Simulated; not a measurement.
## Charge state 0 of Ca_Ga in GaN (P6_3mc)

Aim: the structure, spin and electronic states of Ca_Ga in GaN (P6_3mc) with charge 0. The model is a cell of 72 host atoms with 1 Ga taken out and 1 Ca put in.

Calculated with an electronic-structure code; plane-wave PAW DFT, r2SCAN; relaxation and single points of a defect supercell.

## Step 1: The structure

The cell holds 72 atoms: 35 Ga, 36 N and 1 Ca. Cell: a = 9.550 Å, b = 9.550 Å, c = 10.368 Å, α = 90.0°, β = 90.0°, γ = 120.0°. It derives from GaN (space group P6_3mc). Nearest the centre at fractional (0.444, 0.556, 0.500): Ca34 at 0.00 Å, N11 at 1.95 Å, N43 at 1.95 Å, N35 at 1.95 Å, N40 at 1.95 Å, Ga9 at 3.18 Å, Ga13 at 3.18 Å, Ga41 at 3.18 Å.

Coordinates:

```xyz
72
Lattice="9.5498 0.0000 0.0000 -4.7749 8.2704 0.0000 0.0000 0.0000 10.3677" Properties=species:S:1:pos:R:3 pbc="T T T"
Ga    1.5916    0.9189    2.5873
Ga    0.0000    1.8379    5.1792
N     1.5916    0.9189    4.5405
N     0.0000    1.8379    1.9486
Ga    1.5916    0.9189    7.7711
Ga    0.0000    1.8379   10.3630
N     1.5916    0.9189    9.7243
N     0.0000    1.8379    7.1324
Ga    0.0000    3.6757    2.5873
Ga   -1.5916    4.5947    5.1792
N     0.0000    3.6757    4.5405
N    -1.5916    4.5947    1.9486
Ga    0.0000    3.6757    7.7711
Ga   -1.5916    4.5947   10.3630
N     0.0000    3.6757    9.7243
N    -1.5916    4.5947    7.1324
Ga   -1.5916    6.4325    2.5873
Ga   -3.1833    7.3515    5.1792
N    -1.5916    6.4325    4.5405
N    -3.1833    7.3515    1.9486
Ga   -1.5916    6.4325    7.7711
Ga   -3.1833    7.3515   10.3630
N    -1.5916    6.4325    9.7243
N    -3.1833    7.3515    7.1324
Ga    4.7749    0.9189    2.5873
Ga    3.1833    1.8379    5.1792
N     4.7749    0.9189    4.5405
N     3.1833    1.8379    1.9486
Ga    4.7749    0.9189    7.7711
Ga    3.1833    1.8379   10.3630
N     4.7749    0.9189    9.7243
N     3.1833    1.8379    7.1324
Ga    3.1833    3.6757    2.5873
Ca    1.5916    4.5947    5.1792
N     3.1833    3.6757    4.5405
N     1.5916    4.5947    1.9486
Ga    3.1833    3.6757    7.7711
Ga    1.5916    4.5947   10.3630
N     3.1833    3.6757    9.7243
N     1.5916    4.5947    7.1324
Ga    1.5916    6.4325    2.5873
Ga    0.0000    7.3515    5.1792
N     1.5916    6.4325    4.5405
N     0.0000    7.3515    1.9486
Ga    1.5916    6.4325    7.7711
Ga    0.0000    7.3515   10.3630
N     1.5916    6.4325    9.7243
N     0.0000    7.3515    7.1324
Ga    7.9582    0.9189    2.5873
Ga    6.3665    1.8379    5.1792
N     7.9582    0.9189    4.5405
N     6.3665    1.8379    1.9486
Ga    7.9582    0.9189    7.7711
Ga    6.3665    1.8379   10.3630
N     7.9582    0.9189    9.7243
N     6.3665    1.8379    7.1324
Ga    6.3665    3.6757    2.5873
Ga    4.7749    4.5947    5.1792
N     6.3665    3.6757    4.5405
N     4.7749    4.5947    1.9486
Ga    6.3665    3.6757    7.7711
Ga    4.7749    4.5947   10.3630
N     6.3665    3.6757    9.7243
N     4.7749    4.5947    7.1324
Ga    4.7749    6.4325    2.5873
Ga    3.1833    7.3515    5.1792
N     4.7749    6.4325    4.5405
N     3.1833    7.3515    1.9486
Ga    4.7749    6.4325    7.7711
Ga    3.1833    7.3515   10.3630
N     4.7749    6.4325    9.7243
N     3.1833    7.3515    7.1324
```

Screening for the image-charge correction: ε∞ = (5.83, 5.83, 6.02), ε0 = (10.10, 10.10, 11.19), computed on the host (DFPT, PBEsol, on the r2SCAN cell), and a cell off the functional's own equilibrium shifts the ionic part.

The cell's shortest repeat is 9.5 Å.

The total moment is held at 1 μB.

## Step 2: Relaxing the atoms, r2SCAN

Random displacements of about 0.05 Å break the site symmetry at the start, so that the relaxation can reach a distorted minimum if there is one. Forces are taken at one point at (¼, ¼, ¼). The electron count is odd, so at least one spin is unpaired; this run locks the moment at 1 μB.

The input, q0_M1.relax/input.yaml:

```yaml
crystal:
  lattice:
    - [9.54981763, 0.0, 0.0]
    - [-4.77490882, 8.27038467, 0.0]
    - [0.0, 0.0, 10.36766323]
  atoms:
    - { symbol: Ga, position: [0.22222222, 0.11111111, 0.24955312] }
    - { symbol: Ga, position: [0.11111111, 0.22222222, 0.49955312] }
    - { symbol: "N", position: [0.22222222, 0.11111111, 0.43794688] }
    - { symbol: "N", position: [0.11111111, 0.22222222, 0.18794688] }
    - { symbol: Ga, position: [0.22222222, 0.11111111, 0.74955312] }
    - { symbol: Ga, position: [0.11111111, 0.22222222, 0.99955312] }
    - { symbol: "N", position: [0.22222222, 0.11111111, 0.93794688] }
    - { symbol: "N", position: [0.11111111, 0.22222222, 0.68794688] }
    - { symbol: Ga, position: [0.22222222, 0.44444444, 0.24955312] }
    - { symbol: Ga, position: [0.11111111, 0.55555556, 0.49955312] }
    - { symbol: "N", position: [0.22222222, 0.44444444, 0.43794688] }
    - { symbol: "N", position: [0.11111111, 0.55555556, 0.18794688] }
    - { symbol: Ga, position: [0.22222222, 0.44444444, 0.74955312] }
    - { symbol: Ga, position: [0.11111111, 0.55555556, 0.99955312] }
    - { symbol: "N", position: [0.22222222, 0.44444444, 0.93794688] }
    - { symbol: "N", position: [0.11111111, 0.55555556, 0.68794688] }
    - { symbol: Ga, position: [0.22222222, 0.77777778, 0.24955312] }
    - { symbol: Ga, position: [0.11111111, 0.88888889, 0.49955312] }
    - { symbol: "N", position: [0.22222222, 0.77777778, 0.43794688] }
    - { symbol: "N", position: [0.11111111, 0.88888889, 0.18794688] }
    - { symbol: Ga, position: [0.22222222, 0.77777778, 0.74955312] }
    - { symbol: Ga, position: [0.11111111, 0.88888889, 0.99955312] }
    - { symbol: "N", position: [0.22222222, 0.77777778, 0.93794688] }
    - { symbol: "N", position: [0.11111111, 0.88888889, 0.68794688] }
    - { symbol: Ga, position: [0.55555556, 0.11111111, 0.24955312] }
    - { symbol: Ga, position: [0.44444444, 0.22222222, 0.49955312] }
    - { symbol: "N", position: [0.55555556, 0.11111111, 0.43794688] }
    - { symbol: "N", position: [0.44444444, 0.22222222, 0.18794688] }
    - { symbol: Ga, position: [0.55555556, 0.11111111, 0.74955312] }
    - { symbol: Ga, position: [0.44444444, 0.22222222, 0.99955312] }
    - { symbol: "N", position: [0.55555556, 0.11111111, 0.93794688] }
    - { symbol: "N", position: [0.44444444, 0.22222222, 0.68794688] }
    - { symbol: Ga, position: [0.55555556, 0.44444444, 0.24955312] }
    - { symbol: Ca, position: [0.44444444, 0.55555556, 0.49955312] }
    - { symbol: "N", position: [0.55555556, 0.44444444, 0.43794688] }
    - { symbol: "N", position: [0.44444444, 0.55555556, 0.18794688] }
    - { symbol: Ga, position: [0.55555556, 0.44444444, 0.74955312] }
    - { symbol: Ga, position: [0.44444444, 0.55555556, 0.99955312] }
    - { symbol: "N", position: [0.55555556, 0.44444444, 0.93794688] }
    - { symbol: "N", position: [0.44444444, 0.55555556, 0.68794688] }
    - { symbol: Ga, position: [0.55555556, 0.77777778, 0.24955312] }
    - { symbol: Ga, position: [0.44444444, 0.88888889, 0.49955312] }
    - { symbol: "N", position: [0.55555556, 0.77777778, 0.43794688] }
    - { symbol: "N", position: [0.44444444, 0.88888889, 0.18794688] }
    - { symbol: Ga, position: [0.55555556, 0.77777778, 0.74955312] }
    - { symbol: Ga, position: [0.44444444, 0.88888889, 0.99955312] }
    - { symbol: "N", position: [0.55555556, 0.77777778, 0.93794688] }
    - { symbol: "N", position: [0.44444444, 0.88888889, 0.68794688] }
    - { symbol: Ga, position: [0.88888889, 0.11111111, 0.24955312] }
    - { symbol: Ga, position: [0.77777778, 0.22222222, 0.49955312] }
    - { symbol: "N", position: [0.88888889, 0.11111111, 0.43794688] }
    - { symbol: "N", position: [0.77777778, 0.22222222, 0.18794688] }
    - { symbol: Ga, position: [0.88888889, 0.11111111, 0.74955312] }
    - { symbol: Ga, position: [0.77777778, 0.22222222, 0.99955312] }
    - { symbol: "N", position: [0.88888889, 0.11111111, 0.93794688] }
    - { symbol: "N", position: [0.77777778, 0.22222222, 0.68794688] }
    - { symbol: Ga, position: [0.88888889, 0.44444444, 0.24955312] }
    - { symbol: Ga, position: [0.77777778, 0.55555556, 0.49955312] }
    - { symbol: "N", position: [0.88888889, 0.44444444, 0.43794688] }
    - { symbol: "N", position: [0.77777778, 0.55555556, 0.18794688] }
    - { symbol: Ga, position: [0.88888889, 0.44444444, 0.74955312] }
    - { symbol: Ga, position: [0.77777778, 0.55555556, 0.99955312] }
    - { symbol: "N", position: [0.88888889, 0.44444444, 0.93794688] }
    - { symbol: "N", position: [0.77777778, 0.55555556, 0.68794688] }
    - { symbol: Ga, position: [0.88888889, 0.77777778, 0.24955312] }
    - { symbol: Ga, position: [0.77777778, 0.88888889, 0.49955312] }
    - { symbol: "N", position: [0.88888889, 0.77777778, 0.43794688] }
    - { symbol: "N", position: [0.77777778, 0.88888889, 0.18794688] }
    - { symbol: Ga, position: [0.88888889, 0.77777778, 0.74955312] }
    - { symbol: Ga, position: [0.77777778, 0.88888889, 0.99955312] }
    - { symbol: "N", position: [0.88888889, 0.77777778, 0.93794688] }
    - { symbol: "N", position: [0.77777778, 0.88888889, 0.68794688] }
  host:
    repeats: [3, 3, 2]
    atoms:
      - { symbol: Ga, position: [0.66666667, 0.33333333, 0.49910624] }
      - { symbol: Ga, position: [0.33333333, 0.66666667, 0.99910624] }
      - { symbol: "N", position: [0.66666667, 0.33333333, 0.87589376] }
      - { symbol: "N", position: [0.33333333, 0.66666667, 0.37589376] }
basis:
  ecutwfc: 500
  xc_grid: 2
hamiltonian:
  xc: r2scan
  pseudopotentials: { kind: paw, paw: { folder: soft_1 } }
kpoints:
  mp_grid: { grid: [1, 1, 1], shift: [0.25, 0.25, 0.25] }
magnetization:
  spin_polarized: true
  initial_magnetization: 1
  spin_locking: { lock_magnetization: hard }
scf:
  occupations: { method: fixed }
  max_iter: 60
output:
  forces: true
  charged_corrections:
    epsilon: [5.83, 5.83, 6.02]
    static_epsilon: [10.1, 10.1, 11.19]
    defect_position: [0.444444, 0.555556, 0.499553]
relax:
  f_tol: 0.02
  max_steps: 80
  random_displacement: { amplitude: 0.05, seed: 5598 }
checkpoint:
  write: "../q0_M1.relax.run"
  compress: false
  write_wavefunctions: true
  write_every: 100000
```

Started as:

```
> dft run input.yaml --threads 4 --pin off --max-ram 15073MiB --backend cpu --events-out ev --progress --plain --runs-dir out
```

Numbers of over 12 decimals in the logs are rounded to 6 here.

Log:

```text
[... repeated set-up lines and file paths are left out, and long positions are rounded to six places ...]
Warning: This run holds its total moment fixed (magnetization.spin_locking.lock_magnetization: hard) and mixes its density by anderson or broyden (scf.mixing.algorithm, typed or taken by auto). [...]
Engine: dft, aarch64-unknown-linux-gnu
Pseudopotentials: kind: paw
Pseudopotential: Ga, paw, valence charge 13, recommended cutoff 500 eV (meta_gga), soft_1/Ga.paw
Pseudopotential: N, paw, valence charge 5, recommended cutoff 500 eV (meta_gga), soft_1/N.paw
Pseudopotential: Ca, paw, valence charge 10, recommended cutoff 500 eV (meta_gga), soft_1/Ca.paw
Functional definition: r2SCAN
  parameter k0 = 0.174
  parameter k1 = 0.065
  parameter a1 = 4.9479
  exchange = r2scan_x(k0 = k0, k1 = k1, a1 = a1)
  correlation = r2scan_c
Crystal: 72 atoms, lattice volume = 818.845 Å³
Basis set: ecut = 500 eV, 20899 PW (Γ), exchange–correlation on 144×144×160 points (8 copies of the dense FFT grid, shifted against one another)
Bands: 395, of which v1, the nominal top of the filled ones, is band 323 counted from 1 (322 counted from 0)
Symmetry: 1 space group operations
k-points: 1
Non-local potential: Ga, projectors of the file, l = 0: 2, l = 1: 2, l = 2: 3, l = 3: 1
Non-local potential: N, projectors of the file, l = 0: 2, l = 1: 2, l = 2: 1
Non-local potential: Ca, projectors of the file, l = 0: 3, l = 1: 2, l = 2: 2
PAW form: soft (Blöchl's): semilocal exchange-correlation on the pseudo side does not see the compensation charge
PAW frozen core: Ga, regenerated for the run's functional (the file was generated under x = pbe(κ = 0.804, μ = 0.219515), c = pbe(β = 0.066725))
PAW frozen core: N, regenerated for the run's functional (the file was generated under x = pbe(κ = 0.804, μ = 0.219515), c = pbe(β = 0.066725))
PAW frozen core: Ca, regenerated for the run's functional (the file was generated under x = pbe(κ = 0.804, μ = 0.219515), c = pbe(β = 0.066725))
PAW one-centre angular grid: Ga, 590 points (default); XC on 160 Gauss nodes
PAW one-centre angular grid: N, 302 points (default); XC on 160 Gauss nodes
PAW one-centre angular grid: Ca, 302 points (default); XC on 160 Gauss nodes
Initial density: superposition of atomic densities (chi_scale 0.1, normalization cell, long waves kept (reshape's long-wave potential 0.19 eV rms))
Starting moments: Σ|m| = 1 μB on 72 of 72 sites
Initial wavefunctions: pseudopotential atomic-orbital guess
Functional: x = r2scan, c = r2scan; τ floored in thin density (d = 2e-4 eV/Å³)
SCF iter   1: F=—  HF=-148399.611491 eV  |F-HF|=—  |Δ(HF+E_count)|=         —  Δρ=5.86e-2 (↑5.81e-2 ↓5.86e-2)  dr2=1.10e2  dr2_τ=2.66e0  dr2_m=4.12e-2  M=1.000 μB ∫|m|=1.041 μB  β_m=1.20  ethr=3.10e-3  ⟨swp⟩=6.0  Hψ=2316  notcnv=0  defer=136
preconditioner: auto → Resta (q_TF=auto, 2.622 Å⁻¹)  ε∞=4.5  [insulator: Δε(μ)=0.112 eV  Ē_g=17.689 eV  n_scr=236 (ndim 8)  ℏωp=32.9 eV  f_vac=0.000  ε∞_Penn≈4.5]
spin=Collinear: Resta preconditioning applied to the charge; magnetization (m = ρ↑ − ρ↓) channel mixes plain (no charge-response kernel on spin).
SCF iter   2: F=—  HF=-148381.291648 eV  |F-HF|=—  |Δ(HF+E_count)|=    1.83e1  Δρ=3.75e-2 (↑3.75e-2 ↓3.71e-2)  dr2=4.21e1  dr2_τ=1.32e-1  dr2_m=2.04e-3  M=1.000 μB ∫|m|=1.216 μB  β_m=1.20  ethr=3.10e-3  ⟨swp⟩=2.5  Hψ=1515  notcnv=0  defer=139  κ⁻¹=1.0e0(r=1)
SCF iter   3: F=—  HF=-148376.486418 eV  |F-HF|=—  |Δ(HF+E_count)|=    4.81e0  Δρ=1.87e-2 (↑1.62e-2 ↓1.87e-2)  dr2=5.83e0  dr2_τ=5.74e-2  dr2_m=1.44e-1  M=1.000 μB ∫|m|=1.400 μB  β_m=1.20  ethr=3.10e-3  ⟨swp⟩=3.5  Hψ=1317  notcnv=0  defer=140  κ⁻¹=8.8e-2(r=2)
SCF iter   4: F=—  HF=-148376.443644 eV  |F-HF|=—  |Δ(HF+E_count)|=   4.28e-2  Δρ=1.17e-2 (↑1.15e-2 ↓1.17e-2)  dr2=2.73e0  dr2_τ=2.25e-2  dr2_m=8.03e-3  M=1.000 μB ∫|m|=1.269 μB  β_m=1.20  ethr=9.03e-4  ⟨swp⟩=2.0  Hψ=1156  notcnv=0  defer=140  κ⁻¹=1.7e-2(r=3)
SCF iter   5: F=—  HF=-148376.361211 eV  |F-HF|=—  |Δ(HF+E_count)|=   8.24e-2  Δρ=5.21e-3 (↑4.29e-3 ↓5.21e-3)  dr2=5.23e-1  dr2_τ=9.51e-3  dr2_m=2.65e-2  M=1.000 μB ∫|m|=1.257 μB  β_m=1.20  ethr=4.24e-4  ⟨swp⟩=3.0  Hψ=1304  notcnv=0  defer=141  κ⁻¹=4.5e-3(r=4)
SCF iter   6: F=—  HF=-148376.430055 eV  |F-HF|=—  |Δ(HF+E_count)|=   6.88e-2  Δρ=6.81e-3 (↑2.59e-3 ↓6.81e-3)  dr2=7.57e-1  dr2_τ=9.13e-3  dr2_m=6.64e-2  M=1.000 μB ∫|m|=1.253 μB  β_m=1.20  ethr=8.12e-5  ⟨swp⟩=2.5  Hψ=1301  notcnv=0  defer=141  κ⁻¹=1.8e-3(r=5)
SCF iter   7: F=—  HF=-148376.430637 eV  |F-HF|=—  |Δ(HF+E_count)|=   5.82e-4  Δρ=6.68e-3 (↑2.58e-3 ↓6.68e-3)  dr2=7.37e-1  dr2_τ=8.84e-3  dr2_m=6.29e-2  M=1.000 μB ∫|m|=1.252 μB  β_m=1.20  ethr=8.12e-5  ⟨swp⟩=1.0  Hψ=757  notcnv=0  defer=140  κ⁻¹=7.2e-6(r=6)
SCF iter   8: F=—  HF=-148376.425720 eV  |F-HF|=—  |Δ(HF+E_count)|=   4.92e-3  Δρ=2.62e-3 (↑1.99e-3 ↓2.62e-3)  dr2=1.43e-1  dr2_τ=1.37e-3  dr2_m=4.63e-3  M=1.000 μB ∫|m|=1.227 μB  β_m=1.20  ethr=8.12e-5  ⟨swp⟩=2.5  Hψ=1303  notcnv=0  defer=141  κ⁻¹=1.9e-6(r=7)
SCF iter   9: F=—  HF=-148376.440622 eV  |F-HF|=—  |Δ(HF+E_count)|=   1.49e-2  Δρ=1.45e-3 (↑1.36e-3 ↓1.45e-3)  dr2=4.67e-2  dr2_τ=5.68e-4  dr2_m=1.46e-3  M=1.000 μB ∫|m|=1.218 μB  β_m=1.20  ethr=2.22e-5  ⟨swp⟩=2.5  Hψ=1304  notcnv=0  defer=141  κ⁻¹=1.2e-6(r=8)
[...]
relax step   4: F+E_penalty+E_count = -148380.73178165 eV  Δ(F+E_penalty+E_count) = +3.268e-2 eV  max|allowed force component| = 5.649e-1 eV/Å  Δτ_max = 0.1463 Å  (11 SCF iters, dr2 threshold 3.14e-5 eV, rejected (line search))
relax step   5: F+E_penalty+E_count = -148380.81507403 eV  Δ(F+E_penalty+E_count) = -5.061e-2 eV  max|allowed force component| = 1.076e-1 eV/Å  Δτ_max = 0.0712 Å  (15 SCF iters, accepted)
relax step   6: F+E_penalty+E_count = -148380.81903494 eV  Δ(F+E_penalty+E_count) = -3.961e-3 eV  max|allowed force component| = 4.005e-2 eV/Å  Δτ_max = 0.0173 Å  (12 SCF iters, dr2 threshold 7.23e-7 eV, accepted)
relax step   7: F+E_penalty+E_count = -148380.81954137 eV  Δ(F+E_penalty+E_count) = -5.064e-4 eV  max|allowed force component| = 1.450e-2 eV/Å  Δτ_max = 0.0058 Å  (12 SCF iters, accepted)
[...]
relax step   8: F+E_penalty+E_count = -148380.81976930 eV  Δ(F+E_penalty+E_count) = -2.279e-4 eV  max|allowed force component| = 1.116e-2 eV/Å  Δτ_max = 0.0059 Å  (11 SCF iters, accepted)
NSCF: frozen V_eff on 1 k-points
the band table was solved once a step of the walk had ended and its energy, with any forces and stress, was formed, with the checks that follow a solve (2983 applications of the Hamiltonian). They found nothing against the state; [...]
iter 1 solved again at ethr=1.29e-12 eV; its pass at ethr=3.10e-3 eV (dr2=8.35e-9 eV) is discarded
SCF iter   1: F=—  HF=-148380.819769 eV  |F-HF|=—  |Δ(HF+E_count)|=         —  Δρ=7.42e-7 (↑4.96e-7 ↓7.42e-7)  dr2=8.28e-9  dr2_τ=1.57e-10  dr2_m=6.06e-10  M=1.000 μB ∫|m|=1.218 μB  β_m=1.20  ethr=1.29e-12  ⟨swp⟩=2.0  Hψ=2841  notcnv=0
SCF iter   2: F=-148380.819769 eV  HF=-148380.819769 eV  |F-HF|=2.39e-9  |Δ(HF+E_count)|=   4.19e-9  Δρ=4.86e-7 (↑3.93e-7 ↓4.86e-7)  dr2=5.25e-9  dr2_τ=4.51e-11  dr2_m=7.37e-11  M=1.000 μB ∫|m|=1.218 μB  ethr=1.28e-12  ⟨swp⟩=2.0  Hψ=1443  notcnv=0
SCF 9 converged in 2 iterations: F = -148380.819769 eV  dr2 = 5.25e-9
NSCF: frozen V_eff on 1 k-points
the band table was solved once a step of the walk had ended and its energy, with any forces and stress, was formed, with the checks that follow a solve (2217 applications of the Hamiltonian). They found nothing against the state; [...]
SCF converged after 2 iterations
Stability not checked: this state was not tested for a lower state beside it, because the mixer in use, unlike msr1, does not test its closes by its own steps (another_mixer; see scf.mixing.algorithm and scf.lower_state_search)
Magnetization: 1.0000 μB (323.0000 up, 322.0000 down)
Absolute magnetization: 1.2213 μB (∫|ρ↑−ρ↓|, with the PAW one-centre terms)
Spin contamination: 0.0059 ħ² per cell (⟨S²⟩ above its minimum at these occupations)
Per-site moments (μB) at R_I (Å): [(-8.369848341240654e-5, 0.799328), (0.00079283, 0.782723), (0.00695429, 0.800870), [... 69 left out ...]
Free energy (F): -148380.819769 eV
Harris-Foulkes:  -148380.819769 eV  (|F-HF|=2.39e-9)
Internal energy: -148380.819769 eV  (E = F + TS)
E sigma→0 (E₀):  -148380.819769 eV
Fermi energy:    9.414626 (↑ 9.290463, ↓ 9.414626) eV
--- Per-component energies (eV) ---
  E_band       = -587.334427
  E_kinetic    = 8816.954395
  E_local      = -50653.708385  (includes V_loc(G=0)·N_el)
  E_nonlocal   = -1728.724107
  E_hartree    = 31892.448428
  E_xc         = -4247.623697
  E_vxc        = -5173.460586  (∫ρ·V_xc dr)
  E_paw        = -75951.965910  (= ΣΔE_a)
  E_vpaw       = -15916.495256  (= ΣTr[D̂ρ^β])
  E_aug_tail   = 0.000870  (compensation charges beyond the density's cutoff)
  E_vtau       = 283.202040  (kinetic-family band-sum trace: ∫τ·v_τ [+ j·A + Jᵃ·Aᵃ] dr)
  E_ewald      = -56484.059078
  E_core_change = -24.142285  (= ΣΔE_core)
  E_smearing   = -0.000000  (= −TS)
  E_closure    = 0.000000  (closes the sum)
  Σ components = -148380.819769   (vs F -148380.819769, Δ=0.00e0)
--- Forces (eV/Å), atoms counted from 1 ---
  atom   1  Ga    -0.00133152     0.00025616     0.00233253
  atom   2  Ga     0.00364986     0.00211377     0.00000808
  [... 6 atoms left out ...]
  atom   9  Ga    -0.00006506    -0.00199218     0.00343462
  [... 1 atom left out ...]
  atom  11  N      0.01118267     0.00075344     0.00025470
  [... 1 atom left out ...]
  atom  13  Ga     0.00073377    -0.00081425    -0.00126629
  [... 19 atoms left out ...]
  atom  33  Ga    -0.00223269     0.00001934     0.00303513
  atom  34  Ca     0.00102071    -0.00099535    -0.00076437
  atom  35  N     -0.00895024    -0.00421015     0.00141881
  [... 4 atoms left out ...]
  atom  40  N     -0.00115703    -0.00163191    -0.00050871
  atom  41  Ga     0.00196064    -0.00378806    -0.00567630
  [... 1 atom left out ...]
  atom  43  N      0.00034702    -0.00003073    -0.00249035
  [... 1 atom left out ...]
  atom  45  Ga     0.00210118     0.00092899     0.00111984
  [... 27 atoms left out ...]
  max |Σ_I F_I| component: 2.21e-3 eV/Å
--- Band table (eV) ---
  k-point 0 ↑: bands = ["-29.8946", "-10.4978", "-10.4151", "-10.3106", [... 387 left out ...] "18.5946", "18.6977", "18.7056", "18.7668"]
  k-point 0 ↓: bands = ["-29.8519", "-10.3986", "-10.3618", "-10.2864", [... 387 left out ...] "18.6221", "18.7141", "18.7286", "18.7842"]
--- Relaxed structure (8 steps of the walk, 7 accepted, 0 SCFs on fresh bases) ---
  F+E_penalty+E_count = -148380.81976930 eV   max|allowed force component| = 1.116e-2 eV/Å
  atoms:
    - { symbol: Ga, position: [0.222372, 0.111169, 0.249049] }
    - { symbol: Ga, position: [0.107162, 0.221010, 0.500189] }
    [... 6 atoms left out ...]
    - { symbol: Ga, position: [0.216481, 0.441588, 0.246223] }
    [... 1 atom left out ...]
    - { symbol: N, position: [0.191649, 0.431082, 0.429077] }
    [... 1 atom left out ...]
    - { symbol: Ga, position: [0.223659, 0.445340, 0.753076] }
    [... 19 atoms left out ...]
    - { symbol: Ga, position: [0.559827, 0.440720, 0.242589] }
    - { symbol: Ca, position: [0.447555, 0.551842, 0.489193] }
    - { symbol: N, position: [0.576197, 0.424495, 0.427113] }
    [... 4 atoms left out ...]
    - { symbol: N, position: [0.445078, 0.555454, 0.704895] }
    - { symbol: Ga, position: [0.558759, 0.783798, 0.246540] }
    [... 1 atom left out ...]
    - { symbol: N, position: [0.568935, 0.807725, 0.429354] }
    [... 1 atom left out ...]
    - { symbol: Ga, position: [0.555204, 0.776847, 0.753017] }
    [... 27 atoms left out ...]
```

Elapsed: 12 min, on 4 threads of Arm Neoverse V2, shared host; peak memory 4.9 GiB.

(Part 1 of 2 ends here.)

[Logs are printed without paths, hosts, clocks, repeated set-up lines and the standing remarks that a program may print on its own settings, such as how far it seeks lower states.]

[Hosts, paths, dates, database ids (printed as entryN), source tags and the programs' standing remarks are cut or masked in the printed files.]

[A defect's name tells the site on which it was built; relaxed atoms can leave that site.]

[For some hosts the program warned that the k-mesh of the response run may be too coarse for force constants and the static dielectric constant; such warnings are not shown here.]
